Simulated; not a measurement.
# Sr_Al in AlN (F-43m), charge 0, part 2 of 2

How does the lattice of AlN (F-43m) respond to Sr_Al at charge 0, and which states lie at the filling edge? The model is a cell of 54 host atoms with 1 Al taken out and 1 Sr put in.

Plane-wave PAW DFT, r2SCAN; relaxation and single points of a defect supercell.

So far: The starting structure; Relaxation, r2SCAN.

**3. Single point on the relaxed structure**

Level of this step: plane-wave PAW DFT, r2SCAN; single point of a neutral defect supercell on the structure relaxed with r2SCAN; PAW set soft_1.

The relaxed structure is kept and the sampling changed to a 2×2×2 shifted mesh. This run also reports how far each state near the gap is spread, and the spin density at the nuclei.

The sampling is now a 2×2×2 shifted mesh.

Contents of q0_M1.point/input.yaml:

```yaml
crystal:
  checkpoint: "../q0_M1.relax.run"
  host: checkpoint
basis:
  ecutwfc: 500
  xc_grid: 2
hamiltonian:
  xc: r2scan
  pseudopotentials: { kind: paw, paw: { folder: soft_1 } }
kpoints:
  mp_grid: { grid: [2, 2, 2], shift: [0.5, 0.5, 0.5] }
magnetization:
  spin_polarized: true
  initial_magnetization: 1
  spin_locking: { lock_magnetization: hard }
scf:
  occupations: { method: fermi_dirac, width: 0.01 }
  max_iter: 80
output:
  forces: true
  eigenvalues: true
  charged_corrections:
    epsilon: 4.64
    static_epsilon: 8.51
    defect_position: [0.333333, 0.666667, 0.666667]
  eigenstates: { localisation: true }
  populations: true
  efg: {}
  band_densities: [{ bands: [v1, v1] }, { bands: [c1, c1] }]
  write_density: true
  write_potential: true
  volumetric_format: npy
checkpoint:
  read: "../q0_M1.relax.run"
  write: "../q0_M1.point.run"
  compress: false
  write_wavefunctions: false
  write_every: 100000
```

On the command line:

```
$ dft run input.yaml --threads 4 --pin off --max-ram 7536MiB --backend cpu --events-out ev --progress --plain --runs-dir out
```

Numbers of over 12 decimals in the logs are rounded to 6 here.

The program printed:

```text
[...]
crystal.checkpoint: the structure is that of <dir>, a `relax` run, at its step 7: its result, under r2scan at a charge of 0 e; 54 atoms read, 0 with a starting moment; crystal.structure_sha256 for this input is
Sr: output.efg is read without spin–orbit coupling, which moves field gradients at and beside such atoms by some per cent and up to a factor of two; PAW files take it under magnetization.noncollinear and magnetization.spin_orbit
[...]
Crystal: 54 atoms, lattice volume = 563.102 Å³
Basis set: ecut = 500 eV, 14331 PW (Γ), exchange–correlation on 144×144×144 points (8 copies of the dense FFT grid, shifted against one another)
Bands: 166, of which v1, the nominal top of the filled ones, is band 112 counted from 1 (111 counted from 0)
Symmetry: 1 space group operations
[...]
k-points: 4 of 8 (time reversal used)
[...]
Stability of the state it starts from, as read at its close in the collinear treatment: not read, because the mixer in use, unlike msr1, does not test its closes by its own steps (another_mixer); its run was given moments
Starting moments: Σ|m| = 1 μB on 54 of 54 sites; this step starts from the density that it was given
[...]
SCF iter  11: F=-28075.713182 eV  HF=-28075.713182 eV  |F-HF|=1.09e-10  |Δ(HF+E_count)|=   5.82e-9  Δρ=1.01e-6 (↑9.20e-7 ↓1.01e-6)  dr2=1.45e-8  dr2_τ=1.71e-10  dr2_m=1.79e-10  M=1.000 μB ∫|m|=1.148 μB  ethr=3.08e-11  ⟨swp⟩=8.2  Hψ=7050  notcnv=0
SCF 1 converged in 11 iterations: F = -28075.713182 eV  dr2 = 1.45e-8
[...]
this state was not tested for a lower state beside it, because the mixer in use, unlike msr1, does not test its closes by its own steps (another_mixer; see scf.mixing.algorithm and scf.lower_state_search)
SCF converged after 11 iterations
Magnetization: 1.0000 μB (112.0000 up, 111.0000 down)
Absolute magnetization: 1.1493 μB (∫|ρ↑−ρ↓|, with the PAW one-centre terms)
[...]
Per-site moments (μB) at R_I (Å): [(1.3812524750640421e-5, 0.778869), (0.000163926, 0.780527), (1.4619741801796345e-5, 0.779384), [... 51 left out ...]
Free energy (F): -28075.713182 eV
[...]
Internal energy: -28075.713182 eV  (E = F + TS)
E sigma→0 (E₀):  -28075.713182 eV
Fermi energy:    8.323200 (↑ 9.665185, ↓ 8.323200) eV
[...]
--- Forces (eV/Å), atoms counted from 1 ---
  atom   1  Al     0.04475696     0.05149925     0.04757974
  atom   2  N     -0.04548736    -0.03976888    -0.04365257
  [... 15 atoms left out ...]
  atom  18  N     -0.13900981    -0.03957773    -0.04740864
  [... 2 atoms left out ...]
  atom  21  Al    -0.01227704     0.04774238     0.00699759
  [... 1 atom left out ...]
  atom  23  Al     0.07875284    -0.02938086     0.08725839
  [... 6 atoms left out ...]
  atom  30  N      0.05139381    -0.08687975    -0.20060078
  atom  31  Al     0.07769136     0.08402001    -0.02688535
  [... 2 atoms left out ...]
  atom  34  N      0.03776351    -0.18829921    -0.07898169
  atom  35  Sr     0.11754211     0.21732548     0.21988498
  atom  36  N     -0.12110247    -0.08872174    -0.09185462
  [... 14 atoms left out ...]
  atom  51  Al     0.01950876     0.02197001     0.03813608
  [... 1 atom left out ...]
  atom  53  Al    -0.02945442     0.07672827     0.07676077
  [... 1 atom left out ...]
  max |Σ_I F_I| component: 3.35e-2 eV/Å
--- PAW observables at the nuclei: V_zz in 10²¹ V/m², potentials from the cell's mean, atoms counted from 1 ---
  [... 34 lines on atoms farther from the defect left out ...]
  atom  18  N  V_zz =    +6.069555   η = 0.0480   by run symmetry: allowed
            electrostatic potential = -516.356383 V   contact ρ = 1413.722631 e/Å³   contact ρ_s (e/Å³): all electrons +0.786644, valence +1.503882
  [... 4 lines on atoms farther from the defect left out ...]
  atom  21  Al V_zz =    +1.371087   η = 0.3932   by run symmetry: allowed
[...]
atom  23  Al V_zz =    +1.331510   η = 0.6501   by run symmetry: allowed
[...]
atom  30  N  V_zz =    -2.913194   η = 0.0500   by run symmetry: allowed
[...]
atom  31  Al V_zz =    +1.328403   η = 0.6327   by run symmetry: allowed
[...]
atom  34  N  V_zz =    -2.935059   η = 0.0476   by run symmetry: allowed
[...]
atom  35  Sr V_zz =    -2.672786   η = 0.6561   by run symmetry: allowed
[...]
atom  36  N  V_zz =    -2.821086   η = 0.0026   by run symmetry: allowed
[...]
atom  51  Al V_zz =    -1.634053   η = 0.3360   by run symmetry: allowed
[...]
atom  53  Al V_zz =    -1.641666   η = 0.2913   by run symmetry: allowed
[...]
--- Band table (eV; the first three rows and the last of 8) ---
[...]
[... further k-points left out ...]
--- Löwdin populations: 54 sites ---
  site symbol       q [e]    m [muB]
     0     Al      1.8882     0.0002
     1      N      6.0438     0.0003
  [... 15 atoms left out ...]
    17      N      5.8990     0.6825
  [... 2 atoms left out ...]
    20     Al      1.9252    -0.0009
  [... 1 atom left out ...]
    22     Al      1.9218    -0.0004
  [... 6 atoms left out ...]
    29      N      6.1674     0.0625
    30     Al      1.9221    -0.0004
  [... 2 atoms left out ...]
    33      N      6.1691     0.0580
    34     Sr      8.0420     0.0268
    35      N      6.1737     0.0318
  [... 14 atoms left out ...]
    50     Al      1.9159    -0.0030
  [... 1 atom left out ...]
    52     Al      1.9145    -0.0016
  [... 1 atom left out ...]
  spilling = 0.008923 (of n_electrons = 223.000000)
--- Band densities, each state counted as filled ---
  window                                       electrons  max residual (eV)  cut levels
  bands: [v1, v1]                    1.000000 + 1.000000             2.5e-4           0
  bands: [c1, c1]                    1.000000 + 1.000000             1.9e-4           0
```

Wall time 1.8 min (4 threads of Arm Neoverse V2, shared host); peak memory 3 GiB; 7 min of CPU time.

The column dr2 measures how far the density is from self-consistency, as an energy; F and HF (Harris–Foulkes) agree once it is small.

Under r2SCAN at a 2×2×2 shifted mesh the largest force component on this structure is 0.22 eV/Å, so it isn't at rest in these settings.

From eigenstates.tsv, first k-point; energies on the run's zero. The participation number counts the atoms that a state is spread over, of 54; bands count from 0.

| spin | band | energy (eV) | occupation | participation | largest share on | share |
| --- | --- | --- | --- | --- | --- | --- |
| down | 105 | 6.755 | 1.00 | 19.4 | N20 | 0.10 |
| down | 106 | 6.808 | 1.00 | 9.1 | N34 | 0.19 |
| down | 107 | 6.900 | 1.00 | 25.4 | N36 | 0.08 |
| down | 108 | 6.909 | 1.00 | 31.3 | N36 | 0.07 |
| down | 109 | 7.745 | 1.00 | 4.1 | N36 | 0.46 |
| down | 110 | 7.918 | 1.00 | 4.9 | N30 | 0.31 |
| down | 111 | 8.678 | 0.00 | 3.6 | N18 | 0.50 |
| down | 112 | 12.048 | 0.00 | 48.4 | Al9 | 0.04 |
| down | 113 | 12.199 | 0.00 | 48.4 | Al9 | 0.03 |
| down | 114 | 12.201 | 0.00 | 48.2 | Al9 | 0.04 |
| down | 115 | 12.310 | 0.00 | 52.6 | N8 | 0.03 |
| up | 106 | 6.713 | 1.00 | 26.6 | N20 | 0.08 |
| up | 107 | 6.882 | 1.00 | 29.5 | N22 | 0.06 |
| up | 108 | 6.885 | 1.00 | 24.8 | N36 | 0.08 |
| up | 109 | 7.420 | 1.00 | 7.7 | N36 | 0.28 |
| up | 110 | 7.701 | 1.00 | 6.9 | N36 | 0.30 |
| up | 111 | 7.780 | 1.00 | 4.9 | N30 | 0.32 |
| up | 112 | 12.036 | 0.00 | 48.3 | Al9 | 0.04 |
| up | 113 | 12.181 | 0.00 | 48.4 | Al9 | 0.03 |
| up | 114 | 12.198 | 0.00 | 48.2 | Al9 | 0.04 |
| up | 115 | 12.281 | 0.00 | 52.6 | N8 | 0.03 |
| up | 116 | 12.861 | 0.00 | 45.4 | Sr35 | 0.05 |

Under r2SCAN at the first k-point of a 2×2×2 shifted mesh, the highest filled state is spin down, spread over 5 of 54 atoms, and the lowest empty one, 0.76 eV above it, is spin down, spread over 4 of 54 atoms.

Valence electrons by atom (Löwdin), nearest atoms first, with the excess over far atoms of the same element, which can also hold differences between inequivalent host sites (the log counts sites from 0):

| atom | distance from the centre (Å) | electrons | excess |
| --- | --- | --- | --- |
| Sr35 | 0.23 | 8.042 | - |
| N36 | 2.13 | 6.174 | 0.124 |
| N34 | 2.18 | 6.169 | 0.119 |
| N30 | 2.19 | 6.167 | 0.118 |
| N18 | 2.44 | 5.899 | -0.151 |
| Al53 | 3.09 | 1.914 | 0.030 |
| Al23 | 3.10 | 1.922 | 0.038 |
| Al31 | 3.11 | 1.922 | 0.038 |

The largest moments in the atoms' spheres: N18 0.49, N42 0.05, N50 0.05, Sr35 0.05, N30 0.04, N34 0.04 μB.

Contact couplings A = (2/3) μ0 ge μB gN μN ρs / (2S h), for each element's most abundant magnetic isotope:

| atom | isotope | distance from the centre (Å) | contact spin density (e/Å³) | A (MHz) |
| --- | --- | --- | --- | --- |
| N18 | 14N | 2.44 | 0.787 | 37.7 |
| Al13 | 27Al | 3.21 | -0.116 | -20.0 |
| Al5 | 27Al | 3.21 | -0.116 | -20.0 |
| Al17 | 27Al | 3.22 | -0.114 | -19.8 |
| Sr35 | 87Sr | 0.23 | 0.433 | -12.5 |
| N42 | 14N | 4.75 | 0.0659 | 3.2 |
| N50 | 14N | 4.74 | 0.0638 | 3.1 |
| Al37 | 27Al | 5.35 | -0.0169 | -2.9 |
| N30 | 14N | 2.19 | 0.0530 | 2.5 |
| Al29 | 27Al | 3.14 | -0.0145 | -2.5 |

Spin density in the ac plane at fractional y = 0.667, through the centre, with atoms of Al and Sr within 0.45 Å of it.

Values in e/Å³, 13 rows by 16 columns, each cell a mean:
```
-0.003 -0.001  0.000  0.000  0.000  0.000  0.000  0.000  0.000  0.000  0.000  0.000  0.000 -0.002 -0.003 -0.003
-0.007  0.010  0.004  0.000  0.001  0.001  0.000  0.000  0.000  0.000  0.001  0.000  0.001 -0.001  0.000  0.002
-0.004  0.053  0.029  0.000  0.006  0.002  0.003  0.002  0.001  0.000  0.003  0.005  0.003  0.005 -0.002 -0.001
-0.005  0.020  0.025  0.001  0.022  0.002  0.005  0.002  0.001  0.000  0.001  0.004  0.002  0.004  0.002 -0.002
 0.000  0.001  0.003  0.001  0.013  0.023  0.051  0.006 -0.001  0.000  0.000  0.000  0.000  0.000  0.001  0.000
 0.000  0.000  0.000  0.000  0.002  0.001  0.012  0.004 -0.001  0.000  0.000  0.000  0.000  0.000  0.000  0.000
 0.000  0.000  0.000  0.000  0.000  0.002  0.004  0.002 -0.001 -0.001  0.000  0.000  0.000  0.000  0.000  0.000
 0.000  0.000  0.000  0.000  0.000  0.000  0.002  0.005  0.003  0.000  0.000  0.000  0.000  0.000  0.000  0.000
 0.000  0.000  0.000  0.000  0.000  0.000  0.000  0.000  0.001  0.000  0.000  0.000  0.000  0.000  0.000  0.000
 0.000  0.000  0.000  0.000  0.000  0.000  0.000  0.000  0.000 -0.001  0.001  0.003  0.001  0.000  0.000  0.000
 0.000  0.000  0.000  0.000  0.000  0.000  0.000  0.000  0.000  0.000  0.003  0.009  0.002 -0.001  0.000  0.000
 0.000  0.000  0.000  0.000  0.000  0.000  0.000  0.000  0.000  0.000  0.000  0.001  0.003  0.006  0.003  0.000
 0.000  0.000  0.000  0.000  0.000  0.000  0.000  0.001  0.000  0.000  0.000  0.000  0.002  0.006  0.002  0.000
```
Columns run along a (9.3 Å), rows up along c (9.3 Å). Atoms in or near the plane, at fractional coordinates: Al at (0.99, 0.02), Al at (0.00, 0.33), Al at (0.99, 0.67), Al at (0.34, 0.00), Al at (0.34, 0.33), Sr at (0.30, 0.67), Al at (0.66, 0.00), Al at (0.67, 0.33), Al at (0.67, 0.67).

Electrostatic potential energy in the ac plane at fractional y = 0.667, through the centre, with atoms of Al and Sr within 0.45 Å of it. With pseudopotentials it is smooth inside the atoms' cores, unlike the true potential.

Values in eV, 13 rows by 16 columns, each cell a mean:
```
  0  -5   7   9   0   3   0   1   9   3   1   2  -3   9   7  -1
  4   4   7   8   8   5   2   6  10  10   6   2   4   9  10   9
  6   7   6  -1  -2   5   8   3   7   4   4   5  -2   6   4   3
 -1   5   5  -8 -12 -11   1   8   6  -4   4  -1   2   4  -4   3
  9  -4   6  -1 -11 -12  -9   6   9   0   7   7  -2   8   0   5
 -2  -1   7   8   2  -5  -4   6  10   8   2  -2   1   8   8   2
  7   0   6   9   7   8   8   9   9   7   8   6   1   8   7   6
 -1   0   0   3  -4  -2   4   2   5  -3  -2   0  -2   2  -1  -3
 12  -3   7   5  -1  14   1   4   8  -1  11   6   0   8   1   5
 -1  -5   5   9   3   0  -2   1  10   7   0  -1  -3   8   8   0
  7   3   8   9   9   8   3   6   9   9   9   5   4   8   7   8
  1  -2  -1   5  -2   0   1  -3   5  -2  -1   3  -4   4  -3  -3
  6  -1   7   4  -1  10  -1   5   6  -3  10   1   3   7  -2  10
```
Columns run along a (9.3 Å; values clipped at the 3rd and 97th percentile), rows up along c (9.3 Å). Atoms in or near the plane, at fractional coordinates: Al at (0.99, 0.02), Al at (0.00, 0.33), Al at (0.99, 0.67), Al at (0.34, 0.00), Al at (0.34, 0.33), Sr at (0.30, 0.67), Al at (0.66, 0.00), Al at (0.67, 0.33), Al at (0.67, 0.67).

Valence density in the ac plane at fractional y = 0.667, through the centre, with atoms of Al and Sr within 0.45 Å of it. It is the smooth field of the valence electrons, not physical close to the nuclei.

Ten even steps from '0' (0.1 e/Å³) to '9' (2.6 e/Å³), each cell a mean:
```
00000000000000000000000000
00000000000000000000000000
11000000011110000011100001
22100000012221000123210001
22210121002332100124421001
12111367411233100013432100
01101499962112100002232100
00000288794100100000111000
00000148996100000000000000
00000013675100000000000000
11100000122100000011100000
12321000001100000022210000
12442100011211000024431000
02453100012332100013542100
01233210001233200001332100
00011100000122100000111100
00000000000001000000000000
00000000000000000000000000
11100000011100000011100000
12221000012210000123210000
13442100013431000124421000
12453100013442100013442100
01233210001232100001232100
00011100000111100000111000
```
Columns run along a (9.3 Å), rows up along c (9.3 Å). Atoms in or near the plane, at fractional coordinates: Al at (0.99, 0.02), Al at (0.00, 0.33), Al at (0.99, 0.67), Al at (0.34, 0.00), Al at (0.34, 0.33), Sr at (0.30, 0.67), Al at (0.66, 0.00), Al at (0.67, 0.33), Al at (0.67, 0.67).

From the caveats of place-levels on the r2SCAN run of this state at a 2×2×2 shifted mesh, each cut to its opening words:

- charge 0 (1 μB): its alignment with the host at atomic sites is doubtful: the mean over the far sites moves by +0.2442 eV from their farther parts to their nearer, more than [...]
- charge 0 (1 μB): flagged: stability check not made

**4. Results**

- charge: 0
- total moment: 1.00 μB, locked in the input
- energy gained in the first finished relaxation of this state as set up: 7.65 eV, from the randomly displaced start
- largest displacement from the ideal sites: 0.55 Å
- neighbours of Sr35: N 2.22, N 2.24, N 2.24, N 2.28, Al 3.00, Al 3.06, Al 3.06, Al 3.09, Al 3.09 Å
- move of Sr35 off its site: 0.23 Å
- highest filled state at the first k-point: spin down, spread over 5 of 54 atoms
- lowest empty state at the first k-point: 0.76 eV above it, spin down, spread over 4 of 54 atoms
- largest moment in an atom's sphere: 0.49 μB on N18

**Reading.** At charge 0 the cell relaxes by 7.65 eV from its start (a figure that depends in part on that start) in its first finished relaxation; after the last one (r2SCAN) atoms stand up to 0.55 Å from the ideal sites; at the first k-point the highest filled state is spread over 5 of 54 atoms and the lowest empty one lies 0.76 eV above it. place-levels (r2SCAN) holds charge 0 at 1 μB, and puts (+1/0) at 0.78 eV and (0/−1) at 1.54 eV above the valence top, with a gap of 3.92 eV. The energy fell by 7.651 eV from the randomly displaced start; against the sites as typed, N18 ends farthest off, by 0.55 Å, once the mean shift is taken out. Limits: r2SCAN makes the gap too small and tends to spread out bound carriers; force components of up to 0.22 eV/Å remain in a run at the final settings.

[Logs are printed without paths, hosts, clocks, repeated set-up lines and the standing remarks that a program may print on its own settings, such as how far it seeks lower states.]

[Hosts, paths, dates, database ids (printed as entryN), source tags and the programs' standing remarks are cut or masked in the printed files.]

[A defect's name tells the site on which it was built; relaxed atoms can leave that site.]

[For some hosts the program warned that the k-mesh of the response run may be too coarse for force constants and the static dielectric constant; such warnings are not shown here.]
